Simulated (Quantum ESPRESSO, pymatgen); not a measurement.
## SrTiO3: is the PBE cell converged?

A determination of SrTiO3 (doi:10.1007/s002690000103, 2000; from the Crystallography Open Database) has the symmetry Pm-3m by its coordinates and, in the standard setting, a = 3.9053 Å; the temperature isn't stated. Of 2 other database entries left by a screen for date, conditions and known doubts (one for each paper, copies merged, outliers from papers on other subjects dropped), 2 agree within 0.3 % on the edges; their volumes differ by -0.5 to 0.0 %. An edge of 3.905 Å at 300 K is reported in pmc:4588568. The database also has entries of this formula in I4/mcm, which weren't examined. The runs start from another database entry of the same phase, one of these (a = 3.8990 Å). The calculations give a static lattice, without the thermal and zero-point expansion that the measured cell holds, so a cell somewhat smaller than measured can be the better one. Before PBE is judged against this, how far do numerical settings move its result?

Method: plane-wave DFT, scalar-relativistic, without spin-orbit coupling; levels PBE, program as each step says, in Quantum ESPRESSO 7.5.

Report form: the programs' logs are mostly left out.

### 1. Starting point

The structure is cubic, space group Pm-3m (No. 221). The conventional cell has a = 3.899 Å, b = 3.899 Å, c = 3.899 Å, α = 90.00°, β = 90.00°, γ = 90.00°. Nearest to Sr lie 12 O at 2.76 Å. Nearest to Ti lie 6 O at 1.95 Å. Nearest to O lie 2 Ti at 1.95 Å and 4 Sr at 2.76 Å. Farther neighbours and most contacts between anions are not listed.

### 2. PBE, the base run (Quantum ESPRESSO, GBRV 1.5 ultrasoft)

The work starts with PBE at the base settings of this series. The cutoff is 544 eV.

Contents of pw.in:

```
&control
  calculation = 'vc-relax'
  pseudo_dir = './'
  outdir = './tmp'
  disk_io = 'none'
  tstress = .true.
  tprnfor = .true.
  forc_conv_thr = 3.89e-04
  etot_conv_thr = 1.0e-4
  nstep = 60
/
&system
  ibrav = 0
  nat = 5
  ntyp = 3
  ecutwfc = 40
  ecutrho = 240
  occupations = 'smearing'
  smearing = 'fd'
  degauss = 0.00367
/
&electrons
  conv_thr = 2.5e-08
  mixing_beta = 0.4
  electron_maxstep = 120
/
&ions
/
&cell
  press_conv_thr = 0.15
/
ATOMIC_SPECIES
  Sr 87.620 sr_pbe_v1.uspp.F.UPF
  Ti 47.867 ti_pbe_v1.4.uspp.F.UPF
  O 15.999 o_pbe_v1.2.uspp.F.UPF
CELL_PARAMETERS angstrom
  3.89900000 0.00000000 0.00000000
  0.00000000 3.89900000 0.00000000
  0.00000000 0.00000000 3.89900000
ATOMIC_POSITIONS crystal
  Sr 0.50000000 0.50000000 0.50000000
  Ti 0.00000000 0.00000000 0.00000000
  O 0.50000000 0.00000000 0.00000000
  O 0.00000000 0.50000000 0.00000000
  O 0.00000000 0.00000000 0.50000000
K_POINTS automatic
  7 7 7 0 0 0
```

On the command line:

```
$ OMP_NUM_THREADS=1 mpirun -n 4 pw.x -nk 4 -in pw.in > pw.x.log
```

It took 19 s on 4 MPI ranks of Arm Neoverse V1, shared host; peak memory 0.35 GiB.

Step by step:

```tsv
step	energy less that of the first step (eV)	largest force (eV/Å)	volume (Å³)
1	0.0000	0.0000	59.27
2	-0.0294	0.0000	60.93
3	-0.0296	0.0000	61.06
4	-0.0308	0.0000	61.06
```

```tsv
conventional cell, symmetrised	before	after	change
a (Å)	3.899	3.938	+1.0 %
b (Å)	3.899	3.938	+1.0 %
c (Å)	3.899	3.938	+1.0 %
volume (Å³/atom)	11.85	12.21	+3.0 %
```

The relaxed structure:

```xyz
5
Lattice="3.9378 0.0000 0.0000 0.0000 3.9378 0.0000 0.0000 0.0000 3.9378" Properties=species:S:1:pos:R:3 pbc="T T T"
Sr    1.9689    1.9689    1.9689
Ti    0.0000    0.0000    0.0000
O     1.9689    0.0000    0.0000
O     0.0000    1.9689    0.0000
O     0.0000    0.0000    1.9689
```

Quantum ESPRESSO ends a cell relaxation with one calculation on a basis chosen anew, whose energy isn't comparable with those of the walk. The program keeps the symmetry of the start, so no distortion to lower symmetry was tested.

Conventional cell: a = 3.9378 Å (+0.83 %); volume 12.212 Å³ an atom.

PBE: volume error +2.5 %.

### 3. PBE, k-mesh 4×4×4

This run takes the base input with another k-mesh, to see whether the cell has converged in Brillouin-zone sampling.

Changes to pw.in since step 2:

```diff
@@ -46,2 +46,2 @@
 K_POINTS automatic
-  7 7 7 0 0 0
+  4 4 4 0 0 0
```

It took 14 s on 4 MPI ranks; peak memory 0.35 GiB.

Conventional cell: a = 3.9381 Å (+0.84 %); volume 12.215 Å³ an atom.

PBE, k-mesh 4×4×4: volume error +2.5 %, against +2.5 % for PBE; the edges move by 0.01 % at most.

### 4. PBE, cutoff 735 eV

This run takes the base input with another plane-wave cutoff, for wavefunctions and density alike. Stress converges more slowly with the basis than energy does, so cells feel a low cutoff first.

Changes to pw.in since step 3:

```diff
@@ -15,4 +15,4 @@
   ntyp = 3
-  ecutwfc = 40
-  ecutrho = 240
+  ecutwfc = 54
+  ecutrho = 324
   occupations = 'smearing'
@@ -46,2 +46,2 @@
 K_POINTS automatic
-  4 4 4 0 0 0
+  7 7 7 0 0 0
```

The job ended after 32 s (4 MPI ranks; peak memory 0.43 GiB).

Conventional cell: a = 3.9369 Å (+0.81 %); volume 12.204 Å³ an atom.

PBE, cutoff 735 eV: volume error +2.4 %, against +2.5 % for PBE; the edges move by 0.02 % at most.

### 5. PBE, cutoff 408 eV

Changes to pw.in since step 4:

```diff
@@ -15,4 +15,4 @@
   ntyp = 3
-  ecutwfc = 54
-  ecutrho = 324
+  ecutwfc = 30
+  ecutrho = 180
   occupations = 'smearing'
```

It took 12 s on 4 MPI ranks; peak memory 0.28 GiB; 46 s of CPU time.

Conventional cell: a = 3.8866 Å (-0.48 %); volume 11.742 Å³ an atom.

The last calculation, on a fresh basis, leaves -0.49 GPa. That residue limits the comparison, and a cutoff test may show a larger error.

PBE, cutoff 408 eV: volume error -1.4 %, against +2.5 % for PBE; the edges move by 1.30 % at most.

### 6. PBE, k-mesh 9×9×9

Changes to pw.in since step 5:

```diff
@@ -15,4 +15,4 @@
   ntyp = 3
-  ecutwfc = 30
-  ecutrho = 180
+  ecutwfc = 40
+  ecutrho = 240
   occupations = 'smearing'
@@ -46,2 +46,2 @@
 K_POINTS automatic
-  7 7 7 0 0 0
+  9 9 9 0 0 0
```

Run time: 29 s. Hardware: 4 MPI ranks; peak memory 0.35 GiB; 1.9 min of CPU time.

Conventional cell: a = 3.9378 Å (+0.83 %); volume 12.212 Å³ an atom.

PBE, k-mesh 9×9×9: volume error +2.5 %, against +2.5 % for PBE; the edges move by 0.00 % at most.

### 7. PBE (QE, PseudoDojo)

Quantum ESPRESSO runs PBE again with another set of potentials, PseudoDojo 0.4.1 norm-conserving, and a cutoff of 1143 eV that wasn't tested.

Changes to pw.in since step 6:

```diff
@@ -15,4 +15,4 @@
   ntyp = 3
-  ecutwfc = 40
-  ecutrho = 240
+  ecutwfc = 84
+  ecutrho = 336
   occupations = 'smearing'
@@ -32,5 +32,5 @@
 ATOMIC_SPECIES
-  Sr 87.620 sr_pbe_v1.uspp.F.UPF
-  Ti 47.867 ti_pbe_v1.4.uspp.F.UPF
-  O 15.999 o_pbe_v1.2.uspp.F.UPF
+  Sr 87.620 Sr.upf
+  Ti 47.867 Ti.upf
+  O 15.999 O.upf
 CELL_PARAMETERS angstrom
@@ -46,2 +46,2 @@
 K_POINTS automatic
-  9 9 9 0 0 0
+  7 7 7 0 0 0
```

Run time: 49 s. Hardware: 4 MPI ranks; peak memory 0.35 GiB.

Conventional cell: a = 3.9327 Å (+0.70 %); volume 12.165 Å³ an atom.

PBE (QE, PseudoDojo): volume error +2.1 %, against +2.5 % for PBE; the edges move by 0.13 % at most.

### 8. All runs together

```tsv
run	Δa (%)	ΔV (%)	wall time
PBE	+0.83	+2.5	19 s
PBE, k-mesh 4×4×4	+0.84	+2.5	14 s
PBE, cutoff 735 eV	+0.81	+2.4	32 s
PBE, cutoff 408 eV	-0.48	-1.4	12 s
PBE, k-mesh 9×9×9	+0.83	+2.5	29 s
PBE (QE, PseudoDojo)	+0.70	+2.1	49 s
```

Quantum ESPRESSO times are on 4 MPI ranks of Arm Neoverse V1, shared host.

### 9. Outcome

```yaml
measured_volume: 11.912 Å³ an atom
pbe_base_settings: 12.212 Å³ an atom (+2.5 %)
range_over_the_runs_of_the_table: -1.4 to +2.5 %
```

What this shows: Among the runs of the table, settings and potentials move the PBE volume by 3.9 points at most (PBE, cutoff 408 eV) and single edges by 1.31 %, against a volume error of +2.5 % in the base run. A denser mesh and a higher cutoff move no edge by more than 0.03 %. With other potentials the volume differs by -0.4 points (PBE (QE, PseudoDojo)); their own cutoffs and meshes weren't tested, so this compares set-ups and not programs. Thermal and zero-point motion add to the measured volume, from a few tenths of a percent in stiff or open networks to a few percent in soft salts, soft metals and crystals of the lightest elements. A static lattice lacks it, so the fair target lies below the measured volume, by an amount that wasn't calculated. The other entries differ from the reference by up to 0.5 % in volume. Entries of lower symmetry may be the phase that is stable on cooling, which a static calculation would prefer. The series held 10 more runs that this account leaves out, of which 2 used unsound settings on purpose. Their results may lie outside the ranges given here.

[Logs are printed without paths, hosts, clocks, repeated set-up lines and the standing remarks that a program may print on its own settings, such as how far it seeks lower states.]

[Hosts, paths, dates, database ids (printed as entryN), source tags and the programs' standing remarks are cut or masked in the printed files.]

[Quantum ESPRESSO's closing line is left out.]
